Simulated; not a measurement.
# CaZrS3 (Pnma): the dielectric response by several routes

How strongly does CaZrS3 (Pnma) screen? Routes: perturbation theory, a sum over states and the RPA step of G0W0.

Method: linear response on LDA, plane waves, PAW.

**1. Set-up**

It takes space group Pnma (No. 62, orthorhombic). The conventional cell has a = 7.082 Å, b = 9.662 Å, c = 6.588 Å, α = 90.00°, β = 90.00°, γ = 90.00°. Ca has 8 S at 2.83 to 3.42 Å nearest. Nearest to Zr lie 6 S at 2.56 to 2.58 Å. Nearest to S lie 2 Zr at 2.56 to 2.58 Å and 3 Ca at 2.87 to 3.42 Å. Nearest to S lie 2 Zr at 2.56 Å and 2 Ca at 2.83 to 2.84 Å. Farther neighbours and most contacts between anions are not listed.

The cell and positions are those that the Materials Project relaxed with its own functionals (PBE, PBE+U or r2SCAN), kept fixed. The default PAW set here is soft_2. Its files were made with PBE.

**2. Response to a homogeneous field**

ε∞ sets how strongly the crystal screens. Perturbation theory gives it with local fields and without a sum over empty bands.

This step: dielectric response by perturbation theory, LDA, plane waves, PAW.

Input file input.yaml:

```yaml
crystal:
  lattice:
    - [7.082334, 0.0, 0.0]
    - [0.0, 9.662054, 0.0]
    - [0.0, 0.0, 6.5877]
  atoms:
    - { symbol: Ca, position: [0.09278, 0.25, 0.033387] }
    - { symbol: Ca, position: [0.40722, 0.75, 0.533387] }
    - { symbol: Ca, position: [0.59278, 0.25, 0.466613] }
    - { symbol: Ca, position: [0.90722, 0.75, 0.966613] }
    - { symbol: Zr, position: [0.0, 0.0, 0.5] }
    - { symbol: Zr, position: [0.5, 0.0, 0.0] }
    - { symbol: Zr, position: [0.5, 0.5, 0.0] }
    - { symbol: Zr, position: [0.0, 0.5, 0.5] }
    - { symbol: S, position: [0.190566, 0.56411, 0.816615] }
    - { symbol: S, position: [0.309434, 0.43589, 0.316615] }
    - { symbol: S, position: [0.690566, 0.93589, 0.683385] }
    - { symbol: S, position: [0.809434, 0.06411, 0.183385] }
    - { symbol: S, position: [0.809434, 0.43589, 0.183385] }
    - { symbol: S, position: [0.690566, 0.56411, 0.683385] }
    - { symbol: S, position: [0.309434, 0.06411, 0.316615] }
    - { symbol: S, position: [0.190566, 0.93589, 0.816615] }
    - { symbol: S, position: [0.965508, 0.25, 0.625417] }
    - { symbol: S, position: [0.534492, 0.75, 0.125417] }
    - { symbol: S, position: [0.465508, 0.25, 0.874583] }
    - { symbol: S, position: [0.034492, 0.75, 0.374583] }
kpoints:
  mp_grid: { grid: [4, 2, 4] }
hamiltonian:
  xc: lda
scf:
  occupations: { method: fixed }
dielectric: {}
```

Run with:

```bash
$ dft run input.yaml --threads 24 --pin off --max-ram 82944MiB --backend cuda --events-out ev --progress --plain --runs-dir out --devices 1 --max-vram 78GiB
```

Numbers of over 12 decimals in the logs are rounded to 6 here.

What it wrote:

```text
GPUs: using 1 of 1 available (devices: 1).
Engine: dft, aarch64-unknown-linux-gnu
Pseudopotentials: kind: paw
Pseudopotential: Ca, paw, valence charge 10, recommended cutoff 420 eV (normal), Ca.paw
Pseudopotential: Zr, paw, valence charge 12, recommended cutoff 420 eV (normal), Zr.paw
Pseudopotential: S, paw, valence charge 6, recommended cutoff 420 eV (normal), S.paw
Functional definition: SPW92
  exchange = slater_x
  correlation = pw_c
[...]
Crystal: 20 atoms, lattice volume = 450.796 Å³
Basis set: ecut = 420 eV, 8793 PW (Γ), exchange–correlation on 96×144×96 points (8 copies of the dense FFT grid, shifted against one another)
Bands: 100, of which v1, the nominal top of the filled ones, is band 80 counted from 1 (79 counted from 0)
Symmetry: 8 space group operations
k-points: 20 of 32 (irreducible under 1 space group operation, time reversal used)
Non-local potential: Ca, projectors of the file, l = 0: 3, l = 1: 2, l = 2: 2
Non-local potential: Zr, projectors of the file, l = 0: 3, l = 1: 2, l = 2: 2, l = 3: 2
Non-local potential: S, projectors of the file, l = 0: 2, l = 1: 2, l = 2: 2
PAW form: soft (Blöchl's): semilocal exchange-correlation on the pseudo side does not see the compensation charge
PAW frozen core: Ca, regenerated for the run's functional, and the local potential with it (the file was generated under x = pbe(κ = 0.804, μ = 0.219515), c = pbe(β = 0.066725))
PAW frozen core: Zr, regenerated for the run's functional, and the local potential with it (the file was generated under x = pbe(κ = 0.804, μ = 0.219515), c = pbe(β = 0.066725))
PAW frozen core: S, regenerated for the run's functional, and the local potential with it (the file was generated under x = pbe(κ = 0.804, μ = 0.219515), c = pbe(β = 0.066725))
PAW one-centre angular grid: Ca, 110 points (default); XC on 64 Gauss nodes
PAW one-centre angular grid: Zr, 590 points (default); XC on 64 Gauss nodes
PAW one-centre angular grid: S, 110 points (default); XC on 64 Gauss nodes
Initial density: superposition of atomic densities (neutral atoms: chi_scale 0, normalization atom), corrected by the library's trained network
Initial wavefunctions: pseudopotential atomic-orbital guess
[...]
Functional: x = slater, c = lda
SCF iter   1: F=—  HF=-33871.036072 eV  |F-HF|=—  |Δ(HF+E_count)|=         —  Δρ=7.19e-3  dr2=3.54e-1  ethr=1.77e-3  ⟨swp⟩=5.2  Hψ=7168  notcnv=0  defer=324
preconditioner: auto → Resta (q_TF=auto, 2.296 Å⁻¹)  ε∞=6.3  [insulator: Δε(μ)=0.983 eV  Ē_g=7.467 eV  n_scr=94 (ndim 8)  ℏωp=17.1 eV  f_vac=0.000  ε∞_Penn≈6.3]
SCF iter   2: F=—  HF=-33870.965885 eV  |F-HF|=—  |Δ(HF+E_count)|=   7.02e-2  Δρ=3.09e-3  dr2=2.98e-2  ethr=2.21e-4  ⟨swp⟩=2.0  Hψ=3077  notcnv=0  defer=352
[...]
SCF iter  10: F=-33870.958974 eV  HF=-33870.958974 eV  |F-HF|=4.37e-11  |Δ(HF+E_count)|=  1.46e-11  Δρ=7.19e-8  dr2=4.84e-11  ethr=1.00e-12  ⟨swp⟩=15.2  Hψ=9720  notcnv=0
SCF 1 converged in 10 iterations: F = -33870.958974 eV  dr2 = 4.84e-11
  greatest PAW one-centre occupation: 0.997 electrons in one spin orbital (limit 2), on the Zr atom at site 4 (counted from 0), in its partial waves of l = 0
the response reads at least the filled bands of the reference SCF and the lowest empty band at each k-point, and that SCF's band table does not vouch for those bands. The notice of the band table in this run's record says why
[...]
DFPT response loops at Γ: preconditioner auto → Resta (q_TF=auto, 2.296 Å⁻¹)  ε∞=7.3 (no band partly filled); β = 1.00, the filter's whole step (`scf.mixing.beta` (0.50) is not read by the response loops at its default; to damp them type it under 1.00, their step now; it binds the ground state too); Broyden in place of MSR1
── the response to a field inside a basis, on 8×6×8 k-points: an SCF that follows is theirs, and a resumed run solves both again ──
[...]
Bands: 81, of which v1, the nominal top of the filled ones, is band 80 counted from 1 (79 counted from 0)
k-points: 48 of 384
[...]
Eigensolver: Dense (48 Hₖ)
SCF iter   1: F=—  HF=-33870.770962 eV  |F-HF|=—  |Δ(HF+E_count)|=         —  Δρ=4.84e-4  dr2=5.15e-4  ethr=1.00e-1
[...]
SCF 1 converged in 5 iterations: F = -33870.770913 eV  dr2 = 4.15e-8
[...]
SCF converged after 10 iterations
[...]
k-point 19: bands = ["-42.1612", "-42.1612", "-42.1612", "-42.1612", "-32.6687", "-32.6687", "-32.6687", "-32.6687", "-20.2607", "-20.2607", "-20.2607", "-20.2607", "-20.2324", "-20.2324", "-20.2324", "-20.2324", "-20.2186", "-20.2186", "-20.2186", "-20.2186", "-13.9530", "-13.9530", "-13.9530", "-13.9530", "-13.9474", "-13.9474", "-13.9474", "-13.9474", "-13.9183", "-13.9183", "-13.9183", "-13.9183", "-4.8643", "- [...]
--- Dielectric response (ions clamped): 3 representative field directions + reference, inside a basis on a mesh of 384 k-points (Σ response iterations 12) ---
  ε∞ (high-frequency dielectric tensor):
       10.325610    -0.000000     0.000000
       -0.000000    10.004292     0.000000
        0.000000     0.000000     9.395527
  Born effective charges Z* (e; rows j = field, columns β = displacement):
    site 0:
         2.53290   -0.00000   -0.22205
        -0.00000    2.44888    0.00000
        -0.12181   -0.00000    2.43576
    site 1:
         2.53290    0.00000    0.22205
        -0.00000    2.44888   -0.00000
         0.12181    0.00000    2.43576
    site 2:
         2.53290   -0.00000    0.22205
        -0.00000    2.44888   -0.00000
         0.12181    0.00000    2.43576
    site 3:
         2.53290   -0.00000   -0.22205
        -0.00000    2.44888    0.00000
        -0.12181   -0.00000    2.43576
    site 4:
         7.61348   -0.11507    0.93407
        -0.44526    7.06606    1.13689
        -1.22566   -1.63208    6.75014
    site 5:
         7.61348   -0.11507   -0.93407
        -0.44526    7.06606   -1.13689
         1.22566    1.63208    6.75014
    site 6:
         7.61348    0.11507   -0.93407
         0.44526    7.06606    1.13689
         1.22566   -1.63208    6.75014
    site 7:
         7.61348    0.11507    0.93407
         0.44526    7.06606   -1.13689
        -1.22566    1.63208    6.75014
    site 8:
        -4.20130    0.15006   -1.93783
         0.16191   -1.93145   -0.00146
        -1.78280    0.00123   -3.51369
    site 9:
        -4.20130    0.15006    1.93783
         0.16191   -1.93145    0.00146
         1.78280   -0.00123   -3.51369
    site 10:
        -4.20130   -0.15006    1.93783
        -0.16191   -1.93145   -0.00146
         1.78280    0.00123   -3.51369
    site 11:
        -4.20130   -0.15006   -1.93783
        -0.16191   -1.93145    0.00146
        -1.78280   -0.00123   -3.51369
    site 12:
        -4.20130    0.15006   -1.93783
[...]
site 13:
[...]
site 14:
[...]
site 15:
[...]
site 16:
        -1.74378   -0.00000   -0.45209
        -0.00000   -5.65204    0.00000
        -0.08847    0.00000   -2.15852
    site 17:
        -1.74378   -0.00000    0.45209
        -0.00000   -5.65204   -0.00000
         0.08847    0.00000   -2.15852
    site 18:
        -1.74378   -0.00000    0.45209
        -0.00000   -5.65204   -0.00000
         0.08847    0.00000   -2.15852
    site 19:
        -1.74378   -0.00000   -0.45209
        -0.00000   -5.65204    0.00000
        -0.08847   -0.00000   -2.15852
  Z* charge neutrality: 3.337e-2 e pre-enforcement
  solved inside a basis spanned on kpoints, on 8×6×8 k-points, which do not settle them: ε∞ is read to err by 1.0e-1, Z* by 1.0e-1 e (field_mesh: kpoints solves on kpoints); Z* is corrected for what the basis lacks
```

Wall time 15 s (1 × NVIDIA GB200 (shared by 2 runs) with 24 threads of Arm Neoverse V2, shared host); peak memory 8.3 GiB; 2.6 min of CPU time.

In the SCF lines HF is the Harris–Foulkes energy and dr2 the Hartree energy of the density residual, in eV; the loop may stop once dr2 is under the threshold and the program's other checks hold. Hψ counts applications of the Hamiltonian.

Numbers from this step:

| Item | Value |
| --- | --- |
| stated error of ε∞ | 0.1 |

One over ε∞ averages 0.10, well under the quarter of exact exchange in PBE0, which by this rule of thumb may open the gap too far.

High-frequency dielectric tensor:

```
10.33  0.00  0.00
 0.00 10.00  0.00
 0.00  0.00  9.40
```

Born effective charge (e), principal values of the symmetric part by kind of site:

```
atom  atoms with these values    low  middle   high   mean
 Ca1                        4   2.31    2.45   2.66   2.47
 Zr5                        4   6.55    7.15   7.73   7.14
  S9                        8  -5.75   -2.05  -1.85  -3.22
 S17                        4  -5.65   -2.29  -1.61  -3.18
```

In full for S9:

```
-4.20  0.15 -1.94
 0.16 -1.93  0.00
-1.78  0.00 -3.51
```

**3. Independent-particle spectrum**

The independent-particle spectrum shows where the oscillator strength lies, before excitons and local fields.

This step: independent-particle optics on LDA, plane waves, PAW.

Edit input.yaml of step 2 so:

```diff
@@ -27,3 +27,3 @@
 kpoints:
-  mp_grid: { grid: [4, 2, 4] }
+  mp_grid: { grid: [4, 4, 4] }
 hamiltonian:
@@ -32,2 +32,4 @@
   occupations: { method: fixed }
-dielectric: {}
+  n_extra_bands: 309
+output:
+  optics: { e_range: [0, 25], de: 0.1, sigma: 0.2 }
```

What it wrote:

```text
[...]
GPUs: using 1 of 1 available (devices: 1).
[...]
concurrent solve slots: 14 of 24 are kept, ahead of what memory takes: no pass of the eigensolver takes more rounds on 14
[...]
Crystal: 20 atoms, lattice volume = 450.796 Å³
Basis set: ecut = 420 eV, 8793 PW (Γ)
Bands: 389, of which v1, the nominal top of the filled ones, is band 80 counted from 1 (79 counted from 0)
Symmetry: 8 space group operations
[...]
k-points: 27 of 64
[...]
SCF iter   1: F=—  HF=-33871.077943 eV  |F-HF|=—  |Δ(HF+E_count)|=         —  Δρ=7.35e-3  dr2=3.80e-1  ethr=1.77e-3  ⟨swp⟩=4.0  Hψ=37187  notcnv=0  defer=8264
[...]
SCF iter   6: F=—  HF=-33870.991554 eV  |F-HF|=—  |Δ(HF+E_count)|=   2.12e-4  Δρ=1.34e-5  dr2=8.17e-7  ethr=6.43e-9  ⟨swp⟩=2.0  Hψ=6093  notcnv=0  defer=8153
[...]
SCF iter   9: F=—  HF=-33870.991554 eV  |F-HF|=—  |Δ(HF+E_count)|=  4.95e-10  Δρ=3.26e-7  dr2=4.20e-10  ethr=5.31e-12  ⟨swp⟩=2.0  Hψ=3468  notcnv=0  defer=8153
[...]
SCF iter  11: F=-33870.991554 eV  HF=-33870.991554 eV  |F-HF|=7.28e-12  |Δ(HF+E_count)|=  2.18e-11  Δρ=1.28e-8  dr2=3.89e-13  ethr=1.00e-12  ⟨swp⟩=12.9  Hψ=82518  notcnv=0
SCF 1 converged in 11 iterations: F = -33870.991554 eV  dr2 = 3.89e-13
[...]
SCF converged after 11 iterations
[...]
```

Elapsed: 33 s, on 1 × NVIDIA GB200 (shared by 2 runs) with 24 threads; peak memory 9.1 GiB.

This step gave:

* ε∞ without local fields (xx, yy, zz): 11.19, 10.85, 10.42
* electrons in the f-sum (xx, yy, zz): 131.5, 131.4, 131.5
* bands in the explicit sum (the static value is completed to all bands): 389

The sum gives ε∞ = 11.19, 10.85 and 10.42 without local fields.

Independent particles, no local fields, Gaussian width 0.2 eV. The ε₂ by photon energy; read off at these points:

```
photon energy (eV)      xx      yy      zz
               0.0       0       0       0
               1.0  0.0653  0.0144  0.0723
               2.0    8.81    7.93    6.34
               2.6    14.0    15.1    11.9
               2.8    13.3    16.6    12.9
               3.0    12.2    14.4    13.3
               4.0    3.66    3.70    3.73
               5.0    6.99    7.44    7.73
               5.2    6.73    7.23    8.02
               5.6    6.38    7.86    7.17
               6.0    6.47    6.38    6.52
               6.7    7.31    6.47    6.26
               7.0    6.53    5.51    6.14
               8.0    4.49    3.75    4.90
               9.0    3.31    2.99    3.09
              10.0    2.91    2.95    2.72
              11.0    2.51    2.68    2.38
              12.0    2.14    2.11    2.14
              13.0    1.82    1.79    2.00
              14.0    1.33    1.42    1.41
              15.0   0.795   0.837   0.814
              16.0   0.632   0.559   0.561
              17.0   0.415   0.423   0.377
              18.0   0.244   0.267   0.258
              19.0    0.17   0.157   0.163
              20.0   0.134   0.142   0.146
              21.0   0.114   0.116   0.115
              22.0   0.118   0.112   0.107
              23.0   0.179   0.148   0.172
              24.0  0.0595  0.0763  0.0755
              25.0   0.630   0.895   0.823
```

Independent particles, no local fields, Gaussian width 0.2 eV. Loss function against photon energy; read off at these points:

```
photon energy (eV)      xx      yy      zz
               0.0       0       0       0
               1.0  3.7e-4  9.3e-5  4.8e-4
               2.0  0.0337  0.0275  0.0321
               3.0  0.0756  0.0681  0.0653
               4.0   0.233   0.202   0.186
               5.0   0.115   0.110  0.0965
               6.0   0.137   0.155   0.143
               7.0   0.152   0.179   0.163
               8.0   0.217   0.257   0.198
               9.0   0.292   0.333   0.303
              10.0   0.324   0.336   0.365
              11.0   0.389   0.357   0.392
              12.0   0.412   0.425   0.439
              13.0   0.465   0.506   0.454
              14.0   0.524   0.505   0.495
              15.0   0.841   0.805   0.794
              16.0    1.16    1.28    1.25
              17.0    2.02    2.13    2.30
              18.0    4.05    3.71    3.80
              18.2    4.06    3.84    3.82
              19.0    2.15    1.88    1.87
              20.0   0.745   0.738   0.729
              21.0   0.348   0.334   0.346
              22.0   0.218   0.199   0.189
              23.0   0.265   0.187   0.222
              24.0  0.0557  0.0590  0.0627
              25.0   0.226   0.247   0.236
```

Independent particles, no local fields, Gaussian width 0.2 eV. Table of ε₁ by photon energy:

```
photon energy (eV)      xx      yy      zz
                 0    11.2    10.8    10.4
                 1    13.3    12.4    12.2
                 2    13.6    15.0    12.5
                 3    3.54    1.87    5.19
                 4    1.52    2.14    2.47
                 5    3.47    3.55    4.51
                 6    2.33   0.658    1.73
                 7  -0.619  -0.723   0.126
                 8  -0.710  -0.707  -0.822
                 9  -0.639  -0.193  -0.799
                10  -0.728  -0.264  -0.228
                11  -0.370  -0.551  -0.644
                12  -0.784  -0.716  -0.542
                13  -0.776  -0.581  -0.638
                14  -0.877  -0.891  -0.926
                15  -0.560  -0.582  -0.603
                16  -0.381  -0.352  -0.364
                17  -0.181  -0.140  -0.147
                18  0.0280  0.0245  0.0371
                19   0.224   0.243   0.246
                20   0.402   0.414   0.423
                21   0.560   0.577   0.566
                22   0.727   0.742   0.746
                23   0.802   0.875   0.864
                24    1.03    1.13    1.09
                25    1.55    1.68    1.68
```

(Continued in part 2 of 2.)

[Paths, hosts, dates, memory and timing lines, banners, echoed tables and standing remarks are left out of the program output.]

[Logs are printed without paths, hosts, clocks, repeated set-up lines and the standing remarks that a program may print on its own settings, such as how far it seeks lower states.]

[Runs of the session that timed out or met a known fault of the program may be left out.]

[Cells called generated may have been cut or substituted from an entry of the Crystallography Open Database or the Materials Project.]

[Hosts, paths, dates, database ids (printed as entryN), source tags and the programs' standing remarks are cut or masked in the printed files.]
